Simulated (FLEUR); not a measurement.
**Collinear magnetic orders of GdAg with FLEUR**

Wanted: the moments of GdAg and the energy of each order that was tried.

Main program and level: FLEUR MaX-R8.1; PBE with U = 6.7 eV, J = 0.7 eV on Gd f; all-electron FLAPW, Dirac cores, scalar-relativistic bands.

### 1. Set-up

The structure is cubic, space group Pm-3m (No. 221). Conventional cell: a = 3.653 Å, b = 3.653 Å, c = 3.653 Å, α = 90.00°, β = 90.00°, γ = 90.00°. Gd has 8 Ag at 3.16 Å nearest. Nearest to Ag lie 8 Gd at 3.16 Å. Farther neighbours are not listed.

### 2. Run 1 (ferro +)

The parallel start comes first: it shows whether parallel moments hold. The U counters the self-interaction that shrinks the moments of a localised shell.

The file n_mmp_mat seeds the f occupations with whole cubic orbitals by Hund's first rule, so that the U acts from the first pass. inpgen writes inp.xml from crystal.txt; cutoffs, mixing, functional, smearing and local orbitals are then set in the file. The k list default-1 (kpts.xml, not shown) is a Γ-centred 6×6×6 mesh; where the ranks do not divide the number of points, some are split in two of half the weight.

Contents of inp.xml:

```
<?xml version="1.0" encoding="UTF-8" standalone="no"?>
<fleurInput fleurInputVersion="0.39">
   <comment>
      GdAg
   </comment>
   <calculationSetup>
      <cutoffs Kmax="3.6" Gmax="10.8" GmaxXC="10.8" numbands="0"/>
      <scfLoop itmax="130" minDistance="0.0001" maxIterBroyd="15" imix="Anderson" alpha="0.05" precondParam="0.0" spinf="2.0" sdNocoIR="T"/>
      <coreElectrons ctail="T" frcor="F" kcrel="0" coretail_lmax="0"/>
      <xcFunctional name="pbe" relativisticCorrections="F"/>
      <magnetism jspins="2"/>
      <soc l_soc="F" theta="0.0" phi="0.0" spav="F"/>
      <expertModes spex="0" secvar="F"/>
      <geometryOptimization l_f="F" forcealpha="1.0" forcemix="BFGS" epsdisp="0.00001" epsforce="0.00001"/>
      <ldaU l_linMix="F" mixParam="0.05" spinf="1.0"/>
   </calculationSetup>
   <cell>
      <bzIntegration valenceElectrons="35.0" mode="hist" fermiSmearingEnergy="0.00110248">
         <kPointListSelection listName="default-1"/>
         <xi:include xmlns:xi="http://www.w3.org/2001/XInclude" href="kpts.xml"> </xi:include>
      </bzIntegration>
      <xi:include xmlns:xi="http://www.w3.org/2001/XInclude" href="sym.xml"> </xi:include>
      <bulkLattice scale="1.0">
         <bravaisMatrix>
            <row-1>    6.9031695331637994     0.0000000000000000     0.0000000000000000</row-1>
            <row-2>    0.0000000000000000     6.9031695331637994     0.0000000000000000</row-2>
            <row-3>    0.0000000000000000     0.0000000000000000     6.9031695331637994</row-3>
         </bravaisMatrix>
      </bulkLattice>
   </cell>
   <atomSpecies>
      <species name="Gadolinium7.001" element="Gd" atomicNumber="64">
         <mtSphere radius="2.8" gridPoints="925" logIncrement="0.014"/>
         <atomicCutoffs lmax="10" lnonsphr="8"/>
         <electronConfig flipSpins="F">
            <coreConfig>(1s1/2) (2s1/2) (2p1/2) (2p3/2) (3s1/2) (3p1/2) (3p3/2) (4s1/2) (3d3/2) (3d5/2) (4p1/2) (4p3/2) (4d3/2) (4d5/2)</coreConfig>
            <valenceConfig>(5s1/2) (5p1/2) (5p3/2) (6s1/2) (4f5/2) (4f7/2) (5d3/2) (5d5/2)</valenceConfig>
            <stateOccupation state="(4f5/2)" spinUp="2.5005" spinDown="0.4995"/>
            <stateOccupation state="(4f7/2)" spinUp="4.0" spinDown="0.0"/>
            <stateOccupation state="(5d3/2)" spinUp="0.4" spinDown="0.0"/>
            <stateOccupation state="(5d5/2)" spinUp="0.6" spinDown="0.0"/>
         </electronConfig>
         <energyParameters s="6" p="6" d="5" f="4"/>
         <ldaU l="3" U="6.7" J="0.7" l_amf="F"/>
         <lo type="SCLO" l="0" n="5" eDeriv="0"/>
         <lo type="SCLO" l="1" n="5" eDeriv="0"/>
      </species>
      <species name="Silver (Ag)" element="Ag" atomicNumber="47">
         <mtSphere radius="2.8" gridPoints="925" logIncrement="0.014"/>
         <atomicCutoffs lmax="10" lnonsphr="8"/>
         <electronConfig flipSpins="F">
            <coreConfig>(1s1/2) (2s1/2) (2p1/2) (2p3/2) (3s1/2) (3p1/2) (3p3/2) (4s1/2) (3d3/2) (3d5/2)</coreConfig>
            <valenceConfig>(4p1/2) (4p3/2) (5s1/2) (4d3/2) (4d5/2)</valenceConfig>
            <stateOccupation state="(5s1/2)" spinUp="0.500000" spinDown="0.500000"/>
         </electronConfig>
         <energyParameters s="5" p="5" d="4" f="4"/>
         <lo type="SCLO" l="1" n="4" eDeriv="0"/>
      </species>
   </atomSpecies>
   <atomGroups>
      <atomGroup species="Gadolinium7.001">
         <relPos label="                   1">1.000/2.000 1.000/2.000 1.000/2.000</relPos>
         <force calculate="T" relaxXYZ="TTT"/>
      </atomGroup>
      <atomGroup species="Silver (Ag)">
         <relPos label="                   2">.0000000000 .0000000000 .0000000000</relPos>
         <force calculate="T" relaxXYZ="TTT"/>
      </atomGroup>
   </atomGroups>
   <output dos="F" band="F" slice="F">
      <bandDOS minEnergy="-.5*Htr" maxEnergy="0.5*Htr" sigma="0.015" storeEVData="T"/>
      <plotting iplot="0" polar="F">
         <plot TwoD="T" vec1="  1.0  0.0  0.0" vec2="  0.0  1.0  0.0" vec3="  0.0  0.0  1.0" zero="  0.0  0.0  0.0" file="plot"/>
      </plotting>
      <moessbauerParams electricFieldGradient="F" isomerShift="F" coreHyperfine="F" valenceHyperfine="F"/>
   </output>
</fleurInput>
```

Contents of crystal.txt:

```
GdAg
&input film=F cartesian=F /
3.65300000000  0.00000000000  0.00000000000
0.00000000000  3.65300000000  0.00000000000
0.00000000000  0.00000000000  3.65300000000
1.8897261246
1.0 1.0 1.0

2
64 0.50000000000  0.50000000000  0.50000000000 : 7.001
47 0.00000000000  0.00000000000  0.00000000000

&kpt div1=6 div2=6 div3=6 gamma=T /
```

The run is started by

```
$ OMP_NUM_THREADS=1 inpgen -f crystal.txt > inpgen.log  # inp.xml is then edited as shown
$ OMP_NUM_THREADS=1 mpirun -n 4 fleur_MPI > fleur.log
```

Log:

```text
Welcome to FLEUR        (www.flapw.de)
      MaX-Release 8.1          (www.max-centre.eu)

 ========== k-point set info ==========
 Selected k-point list: default-1
 k-point list type: mesh
 6 x 6 x 6
 Number of k points: 20

 ------------Calculation Setup---------------------------
 Number of MPI-tasks      :            4
 Number of PE/node        :            4
 Number of OMP-threads    :            1
 k-points in parallel     :            4
 pe's per k-point         :            1
 No of k-point loops      :            5
 Eigenvalue solver        :       lapack
 Number of basis functions:          292
 Approximate size of matrices (H+S) per k-point:         0.001 GB
 --------------------------------------------------------
 Iteration:     1   Distance:      22.92499800 me/bohr^3
 Iteration:     2   Distance:      21.82721494 me/bohr^3
 Iteration:     3   Distance:      14.40965775 me/bohr^3
 Iteration:     4   Distance:       9.38579542 me/bohr^3
 Iteration:     5   Distance:       1.65515871 me/bohr^3
 Iteration:     6   Distance:       0.64638645 me/bohr^3
 Iteration:     7   Distance:       0.71419151 me/bohr^3
 Iteration:     8   Distance:       0.29065729 me/bohr^3
 Iteration:     9   Distance:       0.29136720 me/bohr^3
 Iteration:    10   Distance:       0.13243948 me/bohr^3
 Iteration:    11   Distance:       0.08759401 me/bohr^3
 Iteration:    12   Distance:       0.06496060 me/bohr^3
 Iteration:    13   Distance:       0.03914401 me/bohr^3
 Iteration:    14   Distance:       0.01236179 me/bohr^3
 Iteration:    15   Distance:       0.00862013 me/bohr^3
 Iteration:    16   Distance:       0.00841368 me/bohr^3
 Iteration:    17   Distance:       0.00673469 me/bohr^3
 Iteration:    18   Distance:       0.00244430 me/bohr^3
 Iteration:    19   Distance:       0.00188250 me/bohr^3
 Iteration:    20   Distance:       0.00102632 me/bohr^3
 Iteration:    21   Distance:       0.00065037 me/bohr^3
 Iteration:    22   Distance:       0.00019935 me/bohr^3
 Iteration:    23   Distance:       0.00012191 me/bohr^3
 Iteration:    24   Distance:       0.00005425 me/bohr^3

 ********************************************************************
 Run finished successfully
 Stop message:
   all done
 ********************************************************************

--- out.xml (last complete iteration) ---
<iteration numberForCurrentRun="   24" overallNumber="   24">
         [... left out ...]
         <bandgap value="0.0252263325" units="eV"/>
         <sumValenceSingleParticleEnergies value="-13.9189780030" units="Htr"/>
         <FermiEnergy value="0.3075797424" units="Htr"/>
         <valenceDensity>
            <mtCharges spin="1">
               <mtCharge atomType="1" total="11.5362745" s="1.1108239" p="2.9877992" d="0.4621598" f="6.9729122"/>
               <mtCharge atomType="2" total="8.2427129" s="0.3602098" p="3.2261172" d="4.6485865" f="0.0055697"/>
            </mtCharges>
            <mtCharges spin="2">
               <mtCharge atomType="1" total="4.4129860" s="1.0994884" p="2.9597542" d="0.3287457" f="0.0224938"/>
               <mtCharge atomType="2" total="8.2598742" s="0.3797094" p="3.2127843" d="4.6616366" f="0.0041485"/>
            </mtCharges>
            <spinDependentCharge spin="1" total="21.1015345" interstitial="1.3225472" mtSpheres="19.7789874"/>
            <spinDependentCharge spin="2" total="13.8984655" interstitial="1.2256053" mtSpheres="12.6728602"/>
            <totalCharge value="35.0000000000"/>
         </valenceDensity>
         [... left out ...]
         <allElectronCharges>
            <spinDependentCharge spin="1" total="59.1015345" interstitial="1.3226294" mtSpheres="57.7789051"/>
            <spinDependentCharge spin="2" total="51.8984655" interstitial="1.2256888" mtSpheres="50.6727766"/>
            <totalCharge value="110.9999999778"/>
         </allElectronCharges>
         <magneticMomentsInMTSpheres units="muBohr">
            <globalMagMoment atomType="1" vec="0.00000   0.00000   7.12329"/>
            <localMagMoment atomType="1" vec="0.00000   0.00000   7.12329"/>
            <globalMagMoment atomType="2" vec="0.00000   0.00000  -0.01716"/>
            <localMagMoment atomType="2" vec="0.00000   0.00000  -0.01716"/>
         </magneticMomentsInMTSpheres>
         <moessbauerParams unitsHFF="kG" unitsIS="e/bohr^3" unitsEFG="Htr/bohr^2">
         </moessbauerParams>
         <totalEnergy value="   -16597.8814837888" units="Htr">
            <sumOfEigenvalues value="   -10127.3053102907">
               <coreElectrons value="-10113.3863322876"/>
               <valenceElectrons value="-13.9189780030"/>
            </sumOfEigenvalues>
            <densityCoulombPotentialIntegral value="-27470.5181798913"/>
            <densityEffectivePotentialIntegral value="-27992.8257701347"/>
            <chargeDenXCDenIntegral value="-399.8833441018"/>
            <FockExchangeEnergyValence value="0.0000000000"/>
            <FockExchangeEnergyCore value="0.0000000000"/>
            <atomTypeDependentContributions atomType="1">
               <electronNucleiInteractionDifferentMTs value="13841.3476249900"/>
               <MadelungTerm value="-31.1042332589"/>
            </atomTypeDependentContributions>
            <atomTypeDependentContributions atomType="2">
               <electronNucleiInteractionDifferentMTs value="6444.2541141516"/>
               <MadelungTerm value="-12.3193201428"/>
            </atomTypeDependentContributions>
            <dftUCorrection value="-0.7657829579"/>
            <tkbTimesEntropy value="0.0002355179"/>
            <freeEnergy value="-16597.8817193066"/>
            <extrapolationTo0K value="-16597.8816015477"/>
         </totalEnergy>
         <ldaUDensityMatrix>
            <densityMatrixFor spin="1" atomType="1" uIndex="1" l="3" U="6.70000000" J="0.70000000">
               (+0.99595,+0.00000) (+0.00000,+0.00000) (+0.00000,+0.00000) (+0.00000,+0.00000) (-0.00048,+0.00000) (+0.00000,+0.00000) (+0.00000,+0.00000)
               (+0.00000,+0.00000) (+0.99651,+0.00000) (+0.00000,+0.00000) (+0.00000,+0.00000) (+0.00000,+0.00000) (+0.00006,+0.00000) (+0.00000,+0.00000)
               (+0.00000,+0.00000) (+0.00000,+0.00000) (+0.99620,+0.00000) (+0.00000,+0.00000) (+0.00000,+0.00000) (+0.00000,+0.00000) (-0.00048,+0.00000)
               (+0.00000,+0.00000) (+0.00000,+0.00000) (+0.00000,+0.00000) (+0.99558,+0.00000) (+0.00000,+0.00000) (+0.00000,+0.00000) (+0.00000,+0.00000)
               (-0.00048,+0.00000) (+0.00000,+0.00000) (+0.00000,+0.00000) (+0.00000,+0.00000) (+0.99620,+0.00000) (+0.00000,+0.00000) (+0.00000,+0.00000)
               (+0.00000,+0.00000) (+0.00006,+0.00000) (+0.00000,+0.00000) (+0.00000,+0.00000) (+0.00000,+0.00000) (+0.99651,+0.00000) (+0.00000,+0.00000)
               (+0.00000,+0.00000) (+0.00000,+0.00000) (-0.00048,+0.00000) (+0.00000,+0.00000) (+0.00000,+0.00000) (+0.00000,+0.00000) (+0.99595,+0.00000)
            </densityMatrixFor>
            <densityMatrixFor spin="2" atomType="1" uIndex="1" l="3" U="6.70000000" J="0.70000000">
               (+0.00292,+0.00000) (+0.00000,+0.00000) (+0.00000,+0.00000) (+0.00000,+0.00000) (-0.00060,+0.00000) (+0.00000,+0.00000) (+0.00000,+0.00000)
               (+0.00000,+0.00000) (+0.00388,+0.00000) (+0.00000,+0.00000) (+0.00000,+0.00000) (+0.00000,+0.00000) (-0.00019,+0.00000) (+0.00000,+0.00000)
               (+0.00000,+0.00000) (+0.00000,+0.00000) (+0.00322,+0.00000) (+0.00000,+0.00000) (+0.00000,+0.00000) (+0.00000,+0.00000) (-0.00060,+0.00000)
               (+0.00000,+0.00000) (+0.00000,+0.00000) (+0.00000,+0.00000) (+0.00245,+0.00000) (+0.00000,+0.00000) (+0.00000,+0.00000) (+0.00000,+0.00000)
               (-0.00060,+0.00000) (+0.00000,+0.00000) (+0.00000,+0.00000) (+0.00000,+0.00000) (+0.00322,+0.00000) (+0.00000,+0.00000) (+0.00000,+0.00000)
               (+0.00000,+0.00000) (-0.00019,+0.00000) (+0.00000,+0.00000) (+0.00000,+0.00000) (+0.00000,+0.00000) (+0.00388,+0.00000) (+0.00000,+0.00000)
               (+0.00000,+0.00000) (+0.00000,+0.00000) (-0.00060,+0.00000) (+0.00000,+0.00000) (+0.00000,+0.00000) (+0.00000,+0.00000) (+0.00292,+0.00000)
            </densityMatrixFor>
         </ldaUDensityMatrix>
         <ldaUDensityMatrixConvergence>
            <distance spin="1" distance="0.000000"/>
            <distance spin="2" distance="0.000000"/>
         </ldaUDensityMatrixConvergence>
         <densityConvergence units="me/bohr^3">
            <chargeDensity spin="1" distance="0.0000357454"/>
            <chargeDensity spin="2" distance="0.0000307600"/>
            <overallChargeDensity distance="0.0000387866"/>
            <spinDensity distance="0.0000542533"/>
         </densityConvergence>
      </iteration>
```

It took 18 s on 4 MPI ranks of Arm Neoverse V1, shared host; peak memory 0.24 GiB; 73 s of CPU time.

Read from the output:

```yaml
free_energy: -451651.3703 eV
program_s_band_gap_on_this_mesh_in_a_metal_only_a_level_spacing: 0.02523 eV
magnetization: 7.203 μB
final_state: ferromagnetic
largest_moment: 7.123 μB
```

After 24 cycles the largest moment stands at 7.12 μB.

[end of part 1 of 3]

[Logs and program files are shortened in this print: banners, set-up blocks, solver, clock and traceback lines can be left out without a mark of their own.]

[Logs are printed without paths, hosts, clocks, repeated set-up lines and the standing remarks that a program may print on its own settings, such as how far it seeks lower states.]

[Hosts, paths, dates, database ids (printed as entryN), source tags and the programs' standing remarks are cut or masked in the printed files.]

[Where a cell is said to come from a database of computed structures, the database is the Materials Project.]
